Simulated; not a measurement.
## B (R-3m): V_B (site 2), q = 0

Wanted: the geometry of V_B (site 2) at charge 0 in B (R-3m), and the states that it brings. We take a cell of 96 host atoms with 1 B taken out.

Calculated with an electronic-structure code; plane-wave PAW DFT, PBEsol; relaxation and single points of a defect supercell.

### Step 1. The structure

The cell holds 95 atoms: 95 B. Its edges and angles: a = 10.057 Å, b = 10.057 Å, c = 10.057 Å, α = 58.0°, β = 58.0°, γ = 58.0°. It derives from B (space group R-3m). Nearest the centre at fractional (0.611, 0.611, 0.315): B58 at 1.77 Å, B35 at 1.77 Å, B74 at 1.79 Å, B29 at 1.79 Å, B52 at 1.79 Å, B80 at 1.99 Å, B79 at 1.99 Å, B36 at 2.67 Å.

The host's dielectric constants go in as inputs: (10.40, 10.40, 7.74) for the electrons alone, (10.58, 10.58, 7.78) with the ions, from a response run on this crystal (DFPT, PBEsol) at that run's own cell.

The cell's shortest repeat is 9.8 Å.

The total moment is held at 1 μB.

### Step 2. Relaxing the atoms, PBEsol

Random displacements of about 0.05 Å break the site symmetry at the start, so that the relaxation can reach a distorted minimum if there is one. Forces are taken at one point at (¼, ¼, ¼). The electron count is odd, so at least one spin is unpaired; this run locks the moment at 1 μB.

The input, q0_M1.relax/input.yaml:

```yaml
crystal:
  lattice:
    - [2.43814393, 1.40766305, 4.16643309]
    - [-2.43814393, 1.40766305, 4.16643309]
    - [0.0, -2.8153261, 4.16643309]
  atoms:
    - { symbol: B, position: [0.01061714, 0.65382302, 0.01061714] }
    - { symbol: B, position: [0.01061714, 0.01061714, 0.65382302] }
    - { symbol: B, position: [0.65382302, 0.01061714, 0.01061714] }
    - { symbol: B, position: [0.34617698, 0.98938286, 0.98938286] }
    - { symbol: B, position: [0.98938286, 0.34617698, 0.98938286] }
    - { symbol: B, position: [0.98938286, 0.98938286, 0.34617698] }
    - { symbol: B, position: [0.22158835, 0.62980812, 0.22158835] }
    - { symbol: B, position: [0.22158835, 0.22158835, 0.62980812] }
    - { symbol: B, position: [0.62980812, 0.22158835, 0.22158835] }
    - { symbol: B, position: [0.37019188, 0.77841165, 0.77841165] }
    - { symbol: B, position: [0.77841165, 0.37019188, 0.77841165] }
    - { symbol: B, position: [0.77841165, 0.77841165, 0.37019188] }
  supercell: [2, 2, 2]
  defects: [{ vacancy: 79 }]
basis:
  ecutwfc: 420
  xc_grid: 2
hamiltonian:
  xc: pbesol
  pseudopotentials: { kind: paw, paw: { folder: soft_1 }, xc_functional: pbe }
kpoints:
  mp_grid: { grid: [1, 1, 1], shift: [0.25, 0.25, 0.25] }
magnetization:
  spin_polarized: true
  initial_magnetization: 1
  spin_locking: { lock_magnetization: hard }
scf:
  occupations: { method: fixed }
  max_iter: 80
output:
  forces: true
  charged_corrections: { epsilon: [10.4, 10.4, 7.74], static_epsilon: [10.58, 10.58, 7.78] }
relax:
  f_tol: 0.02
  max_steps: 80
  random_displacement: { amplitude: 0.05, seed: 3874 }
checkpoint:
  write: "../q0_M1.relax.run"
  compress: false
  write_wavefunctions: true
  write_every: 100000
```

Command:

```
$ dft run input.yaml --threads 4 --pin off --max-ram 7536MiB --backend cpu --events-out ev --progress --plain --runs-dir out
```

Numbers of over 12 decimals in the logs are rounded to 6 here.

Output:

```text
[... repeated set-up lines and file paths are left out, and long positions are rounded to six places ...]
Engine: dft, x86_64-unknown-linux-gnu
Pseudopotentials: kind: paw
Pseudopotential: B, paw, valence charge 3, recommended cutoff 420 eV (normal), soft_1/B.paw
Functional definition: PBEsol
  exchange = pbesol_x
  correlation = pbesol_c
Crystal: 95 atoms, lattice volume = 686.379 Å³
Basis set: ecut = 420 eV, 13449 PW (Γ), exchange–correlation on 144×144×144 points (8 copies of the dense FFT grid, shifted against one another)
Bands: 238, of which v1, the nominal top of the filled ones, is band 143 counted from 1 (142 counted from 0)
Symmetry: 1 space group operations
k-points: 1
Non-local potential: B, projectors of the file, l = 0: 2, l = 1: 2, l = 2: 1
PAW form: soft (Blöchl's): semilocal exchange-correlation on the pseudo side does not see the compensation charge
PAW frozen core: B, regenerated for the run's functional, and the local potential with it (the file was generated under x = pbe(κ = 0.804, μ = 0.219515), c = pbe(β = 0.066725))
PAW one-centre angular grid: B, 110 points (default); XC on 64 Gauss nodes
Initial density: superposition of atomic densities (chi_scale 0.1, normalization cell)
Starting moments: Σ|m| = 1 μB on 95 of 95 sites
Initial wavefunctions: pseudopotential atomic-orbital guess
Functional: x = pbesol(κ = 0.804, μ = 0.123457), c = pbesol(β = 0.046)
SCF iter   1: F=—  HF=-14530.734774 eV  |F-HF|=—  |Δ(HF+E_count)|=         —  Δρ=4.73e-2 (↑4.72e-2 ↓4.73e-2)  dr2=9.34e1  dr2_m=5.19e-2  M=1.000 μB ∫|m|=1.001 μB  β_m=0.30  ethr=3.10e-3  ⟨swp⟩=4.0  Hψ=1956  notcnv=0  defer=184
preconditioner: auto → Resta (q_TF=auto, 2.357 Å⁻¹)  ε∞=4.5  [insulator: Δε(μ)=0.365 eV  Ē_g=12.855 eV  n_scr=168 (ndim 8)  ℏωp=23.9 eV  f_vac=0.000  ε∞_Penn≈4.5]
spin=Collinear: Resta preconditioning applied to the charge; magnetization (m = ρ↑ − ρ↓) channel mixes plain (no charge-response kernel on spin).
SCF iter   2: F=—  HF=-14513.385730 eV  |F-HF|=—  |Δ(HF+E_count)|=    1.73e1  Δρ=3.33e-2 (↑3.33e-2 ↓3.33e-2)  dr2=4.48e1  dr2_m=2.78e-2  M=1.000 μB ∫|m|=1.008 μB  β_m=0.64  ethr=3.10e-3  ⟨swp⟩=2.0  Hψ=693  notcnv=0  defer=183
SCF iter   3: F=—  HF=-14497.264687 eV  |F-HF|=—  |Δ(HF+E_count)|=    1.61e1  Δρ=3.93e-3 (↑3.92e-3 ↓3.93e-3)  dr2=6.14e-1  dr2_m=7.07e-4  M=1.000 μB ∫|m|=1.080 μB  β_m=0.78  ethr=3.10e-3  ⟨swp⟩=3.0  Hψ=609  notcnv=0  defer=184
SCF iter   4: F=—  HF=-14497.140549 eV  |F-HF|=—  |Δ(HF+E_count)|=   1.24e-1  Δρ=1.14e-3 (↑1.06e-3 ↓1.14e-3)  dr2=7.96e-2  dr2_m=1.65e-4  M=1.000 μB ∫|m|=1.094 μB  β_m=0.81  ethr=2.15e-4  ⟨swp⟩=2.0  Hψ=701  notcnv=0  defer=187
SCF iter   5: F=—  HF=-14497.141227 eV  |F-HF|=—  |Δ(HF+E_count)|=   6.78e-4  Δρ=4.43e-4 (↑4.18e-4 ↓4.43e-4)  dr2=1.26e-2  dr2_m=2.88e-5  M=1.000 μB ∫|m|=1.098 μB  β_m=0.84  ethr=2.79e-5  ⟨swp⟩=2.5  Hψ=564  notcnv=0  defer=187
SCF iter   6: F=—  HF=-14497.143190 eV  |F-HF|=—  |Δ(HF+E_count)|=   1.96e-3  Δρ=1.41e-4 (↑1.40e-4 ↓1.41e-4)  dr2=8.02e-4  dr2_m=1.46e-6  M=1.000 μB ∫|m|=1.099 μB  β_m=0.91  ethr=4.43e-6  ⟨swp⟩=2.0  Hψ=447  notcnv=0  defer=187
SCF iter   7: F=—  HF=-14497.143835 eV  |F-HF|=—  |Δ(HF+E_count)|=   6.45e-4  Δρ=4.06e-5 (↑3.97e-5 ↓4.06e-5)  dr2=1.03e-4  dr2_m=1.20e-7  M=1.000 μB ∫|m|=1.099 μB  β_m=0.90  ethr=2.81e-7  ⟨swp⟩=2.0  Hψ=735  notcnv=0  defer=177
SCF iter   8: F=-14497.143861 eV  HF=-14497.143865 eV  |F-HF|=3.36e-6  |Δ(HF+E_count)|=   2.91e-5  Δρ=1.23e-5 (↑1.21e-5 ↓1.23e-5)  dr2=9.59e-6  dr2_m=1.06e-8  M=1.000 μB ∫|m|=1.099 μB  ethr=3.51e-9  ⟨swp⟩=3.0  Hψ=1326  notcnv=0
SCF 1 converged in 8 iterations: F = -14497.143861 eV  dr2 = 9.59e-6
  greatest PAW one-centre occupation: 0.558 electrons in one spin orbital (limit 2), on the B atom at site 5 (counted from 0), in its partial waves of l = 0
relax step   1: F+E_penalty+E_count = -14497.14386117 eV  Δ(F+E_penalty+E_count) = +0.000e0 eV  max|allowed force component| = 3.232e0 eV/Å  Δτ_max = 0.0000 Å  (8 SCF iters, dr2 threshold 1.00e-5 eV, accepted)
[... the SCF cycles and remarks between the steps are left out from here to the last step ...]
relax step   2: F+E_penalty+E_count = -14499.48242863 eV  Δ(F+E_penalty+E_count) = -2.339e0 eV  max|allowed force component| = 1.665e0 eV/Å  Δτ_max = 0.1136 Å  (5 SCF iters, dr2 threshold 1.00e-4 eV, accepted)
relax step   3: F+E_penalty+E_count = -14500.09927675 eV  Δ(F+E_penalty+E_count) = -6.168e-1 eV  max|allowed force component| = 1.063e0 eV/Å  Δτ_max = 0.2000 Å  (6 SCF iters, dr2 threshold 1.00e-4 eV, accepted)
relax step   4: F+E_penalty+E_count = -14500.45479043 eV  Δ(F+E_penalty+E_count) = -3.555e-1 eV  max|allowed force component| = 1.638e-1 eV/Å  Δτ_max = 0.1134 Å  (5 SCF iters, dr2 threshold 1.00e-4 eV, accepted)
relax step   5: F+E_penalty+E_count = -14500.47194089 eV  Δ(F+E_penalty+E_count) = -1.715e-2 eV  max|allowed force component| = 6.724e-2 eV/Å  Δτ_max = 0.0178 Å  (5 SCF iters, dr2 threshold 1.68e-6 eV, accepted)
SCF iter   1: F=—  HF=-14500.474955 eV  |F-HF|=—  |Δ(HF+E_count)|=         —  Δρ=2.71e-4 (↑2.71e-4 ↓2.60e-4)  dr2=2.40e-3  dr2_m=5.09e-6  M=1.000 μB ∫|m|=1.096 μB  β_m=0.30  ethr=5.83e-6  ⟨swp⟩=4.0  Hψ=887  notcnv=0  defer=187
SCF iter   2: F=—  HF=-14500.474520 eV  |F-HF|=—  |Δ(HF+E_count)|=   4.34e-4  Δρ=1.82e-4 (↑1.82e-4 ↓1.75e-4)  dr2=9.46e-4  dr2_m=2.40e-6  M=1.000 μB ∫|m|=1.096 μB  β_m=0.57  ethr=8.42e-7  ⟨swp⟩=1.0  Hψ=492  notcnv=0  defer=174
SCF iter   3: F=—  HF=-14500.474210 eV  |F-HF|=—  |Δ(HF+E_count)|=   3.10e-4  Δρ=2.49e-5 (↑2.49e-5 ↓2.44e-5)  dr2=1.27e-5  dr2_m=8.88e-8  M=1.000 μB ∫|m|=1.096 μB  β_m=0.68  ethr=3.32e-7  ⟨swp⟩=2.0  Hψ=573  notcnv=0  defer=174
SCF iter   4: F=—  HF=-14500.474401 eV  |F-HF|=—  |Δ(HF+E_count)|=   1.91e-4  Δρ=3.94e-6 (↑3.94e-6 ↓3.87e-6)  dr2=4.68e-7  dr2_m=6.89e-9  M=1.000 μB ∫|m|=1.096 μB  β_m=0.73  ethr=4.44e-9  ⟨swp⟩=2.0  Hψ=585  notcnv=0  defer=174
iter 5 did not close the SCF: its close was put off for a magnetic moment that had not settled (scf_convergence_deferred on its scf_iter line)
SCF iter   5: F=-14500.474401 eV  HF=-14500.474401 eV  |F-HF|=8.23e-9  |Δ(HF+E_count)|=   2.86e-8  Δρ=1.26e-6 (↑1.20e-6 ↓1.26e-6)  dr2=4.54e-8  dr2_m=8.72e-10  M=1.000 μB ∫|m|=1.096 μB  β_m=0.83  ethr=3.51e-11  ⟨swp⟩=3.0  Hψ=1054  notcnv=0
SCF iter   6: F=-14500.474401 eV  HF=-14500.474401 eV  |F-HF|=2.00e-9  |Δ(HF+E_count)|=   6.28e-9  Δρ=3.36e-7 (↑3.36e-7 ↓3.26e-7)  dr2=5.62e-9  dr2_m=5.96e-11  M=1.000 μB ∫|m|=1.096 μB  ethr=1.59e-11  ⟨swp⟩=2.0  Hψ=969  notcnv=0
SCF 6 converged in 6 iterations: F = -14500.474401 eV  dr2 = 5.62e-9
relax step   6: F+E_penalty+E_count = -14500.47440147 eV  Δ(F+E_penalty+E_count) = -2.461e-3 eV  max|allowed force component| = 1.561e-2 eV/Å  Δτ_max = 0.0049 Å  (6 SCF iters, accepted)
NSCF: frozen V_eff on 1 k-points
the band table was solved once a step of the walk had ended and its energy, with any forces and stress, was formed, with the checks that follow a solve (2541 applications of the Hamiltonian). They found nothing against the state; [...]
SCF converged after 6 iterations
Stability checked in part: among states of this total moment the steps that led to this state did not find it unstable. No probe was made; neither looks for a lower state of another moment (fixed_total_moment; see scf.lower_state_search)
Magnetization: 1.0000 μB (143.0000 up, 142.0000 down)
Absolute magnetization: 1.0982 μB (∫|ρ↑−ρ↓|, with the PAW one-centre terms)
Spin contamination: 0.0023 ħ² per cell (⟨S²⟩ above its minimum at these occupations)
Per-site moments (μB) at R_I (Å): [(0.000941091, 0.688247), (0.00221975, 0.686786), (0.000930384, 0.688166), [... 92 left out ...]
Free energy (F): -14500.474401 eV
Harris-Foulkes:  -14500.474401 eV  (|F-HF|=2.00e-9)
Internal energy: -14500.474401 eV  (E = F + TS)
E sigma→0 (E₀):  -14500.474401 eV
Fermi energy:    8.930490 (↑ 8.930490, ↓ 8.843162) eV
--- Per-component energies (eV) ---
  E_band       = 723.445794
  E_kinetic    = 4763.431926
  E_local      = -2608.270341  (includes V_loc(G=0)·N_el)
  E_nonlocal   = 750.197680
  E_hartree    = 875.280096
  E_xc         = -3118.508443
  E_vxc        = -3684.118752  (∫ρ·V_xc dr)
  E_paw        = -7129.197918  (= ΣΔE_a)
  E_vpaw       = -248.355491  (= ΣTr[D̂ρ^β])
  E_aug_tail   = 0.000637  (compensation charges beyond the density's cutoff)
  E_ewald      = -8034.805575
  E_core_change = 1.397536  (= ΣΔE_core)
  E_smearing   = -0.000000  (= −TS)
  E_closure    = 0.000000  (closes the sum)
  Σ components = -14500.474401   (vs F -14500.474401, Δ=0.00e0)
--- Forces (eV/Å), atoms counted from 1 ---
  atom   1  B     -0.00504985     0.00039260    -0.00095982
  atom   2  B     -0.00109423     0.00343979     0.00009040
  [... 26 atoms left out ...]
  atom  29  B      0.00093827     0.00216969    -0.00410393
  [... 5 atoms left out ...]
  atom  35  B     -0.00556174     0.00484634    -0.00042748
  atom  36  B      0.00869643    -0.00403629    -0.00432025
  [... 2 atoms left out ...]
  atom  39  B      0.00532703    -0.00261350     0.00086961
  [... 12 atoms left out ...]
  atom  52  B      0.00518608    -0.00466872     0.00217996
  [... 5 atoms left out ...]
  atom  58  B     -0.00349176     0.00093002     0.00953942
  [... 1 atom left out ...]
  atom  60  B     -0.00824691    -0.00852276    -0.00242940
  [... 13 atoms left out ...]
  atom  74  B     -0.01338581    -0.00428397     0.00013621
  [... 4 atoms left out ...]
  atom  79  B      0.01327311     0.00503738    -0.00120195
  atom  80  B     -0.00696106    -0.01267946     0.00177625
  [... 15 atoms left out ...]
  max |Σ_I F_I| component: 1.23e-5 eV/Å
--- Band table (eV) ---
  k-point 0 ↑: bands = ["-7.1391", "-6.7250", "-6.3256", "-6.2959", [... 230 left out ...] "18.5847", "18.6988", "18.7065", "18.7385"]
  k-point 0 ↓: bands = ["-7.1311", "-6.7174", "-6.3173", "-6.2911", [... 230 left out ...] "18.6013", "18.7112", "18.7231", "18.7554"]
--- Relaxed structure (6 steps of the walk, 6 accepted, 0 SCFs on fresh bases) ---
  F+E_penalty+E_count = -14500.47440147 eV   max|allowed force component| = 1.561e-2 eV/Å
  atoms:
    - { symbol: B, position: [0.000902, 0.328590, 0.008017] }
    - { symbol: B, position: [0.005917, 0.005561, 0.325178] }
    [... 26 atoms left out ...]
    - { symbol: B, position: [0.488632, 0.669710, 0.505221] }
    [... 5 atoms left out ...]
    - { symbol: B, position: [0.389923, 0.685035, 0.390898] }
    - { symbol: B, position: [0.399714, 0.873529, 0.192564] }
    [... 2 atoms left out ...]
    - { symbol: B, position: [0.326393, 0.503351, 0.507032] }
    [... 12 atoms left out ...]
    - { symbol: B, position: [0.669999, 0.488458, 0.504904] }
    [... 5 atoms left out ...]
    - { symbol: B, position: [0.685617, 0.389071, 0.390843] }
    [... 1 atom left out ...]
    - { symbol: B, position: [0.873899, 0.399460, 0.192390] }
    [... 13 atoms left out ...]
    - { symbol: B, position: [0.502513, 0.501576, 0.331537] }
    [... 4 atoms left out ...]
    - { symbol: B, position: [0.627059, 0.804421, 0.108659] }
    - { symbol: B, position: [0.804849, 0.626910, 0.108360] }
    [... 15 atoms left out ...]
```

It took 30 s on 4 threads of AMD EPYC 9B45 (Zen 5), shared host; peak memory 2.1 GiB; 1.9 min of CPU time.

The steps of the relaxation:

| step | energy less that of the first step (eV) | largest force component (eV/Å) |
| --- | --- | --- |
| 1 | 0.0000 | 3.2321 |
| 2 | -2.3386 | 1.6646 |
| 3 | -2.9554 | 1.0626 |
| 4 | -3.3109 | 0.1638 |
| 5 | -3.3281 | 0.0672 |
| 6 | -3.3305 | 0.0156 |

The atoms that moved most (Å, from the sites as typed, ahead of the random displacement, the mean shift of all atoms taken out):

| atom | dx | dy | dz | length |
| --- | --- | --- | --- | --- |
| B60 | -0.127 | -0.054 | 0.019 | 0.139 |
| B36 | 0.126 | -0.055 | 0.020 | 0.139 |
| B80 | -0.130 | 0.032 | 0.031 | 0.137 |
| B79 | 0.128 | 0.030 | 0.031 | 0.135 |
| B29 | -0.015 | -0.084 | 0.010 | 0.086 |
| B52 | 0.013 | -0.082 | 0.008 | 0.084 |
| B7 | -0.050 | -0.039 | 0.016 | 0.065 |
| B9 | 0.049 | -0.038 | 0.016 | 0.065 |

The largest force component ends at 0.0156 eV/Å, within the tolerance of 0.02 eV/Å. The energy fell by 3.33 eV, counted from the randomly displaced start.

The atoms nearest to the centre after the run:

| atom | distance (Å) |
| --- | --- |
| B35 | 1.768 |
| B58 | 1.774 |
| B74 | 1.817 |
| B52 | 1.859 |
| B29 | 1.861 |
| B79 | 1.954 |
| B80 | 1.958 |
| B36 | 2.526 |
| B60 | 2.529 |

Among the atoms that came to bonding distance: B80–B79 1.73 Å (from 1.99).

(Continued in part 2 of 2.)

[Logs are printed without paths, hosts, clocks, repeated set-up lines and the standing remarks that a program may print on its own settings, such as how far it seeks lower states.]

[Hosts, paths, dates, database ids (printed as entryN), source tags and the programs' standing remarks are cut or masked in the printed files.]

[A defect's name tells the site on which it was built; relaxed atoms can leave that site.]

[For some hosts the program warned that the k-mesh of the response run may be too coarse for force constants and the static dielectric constant; such warnings are not shown here.]
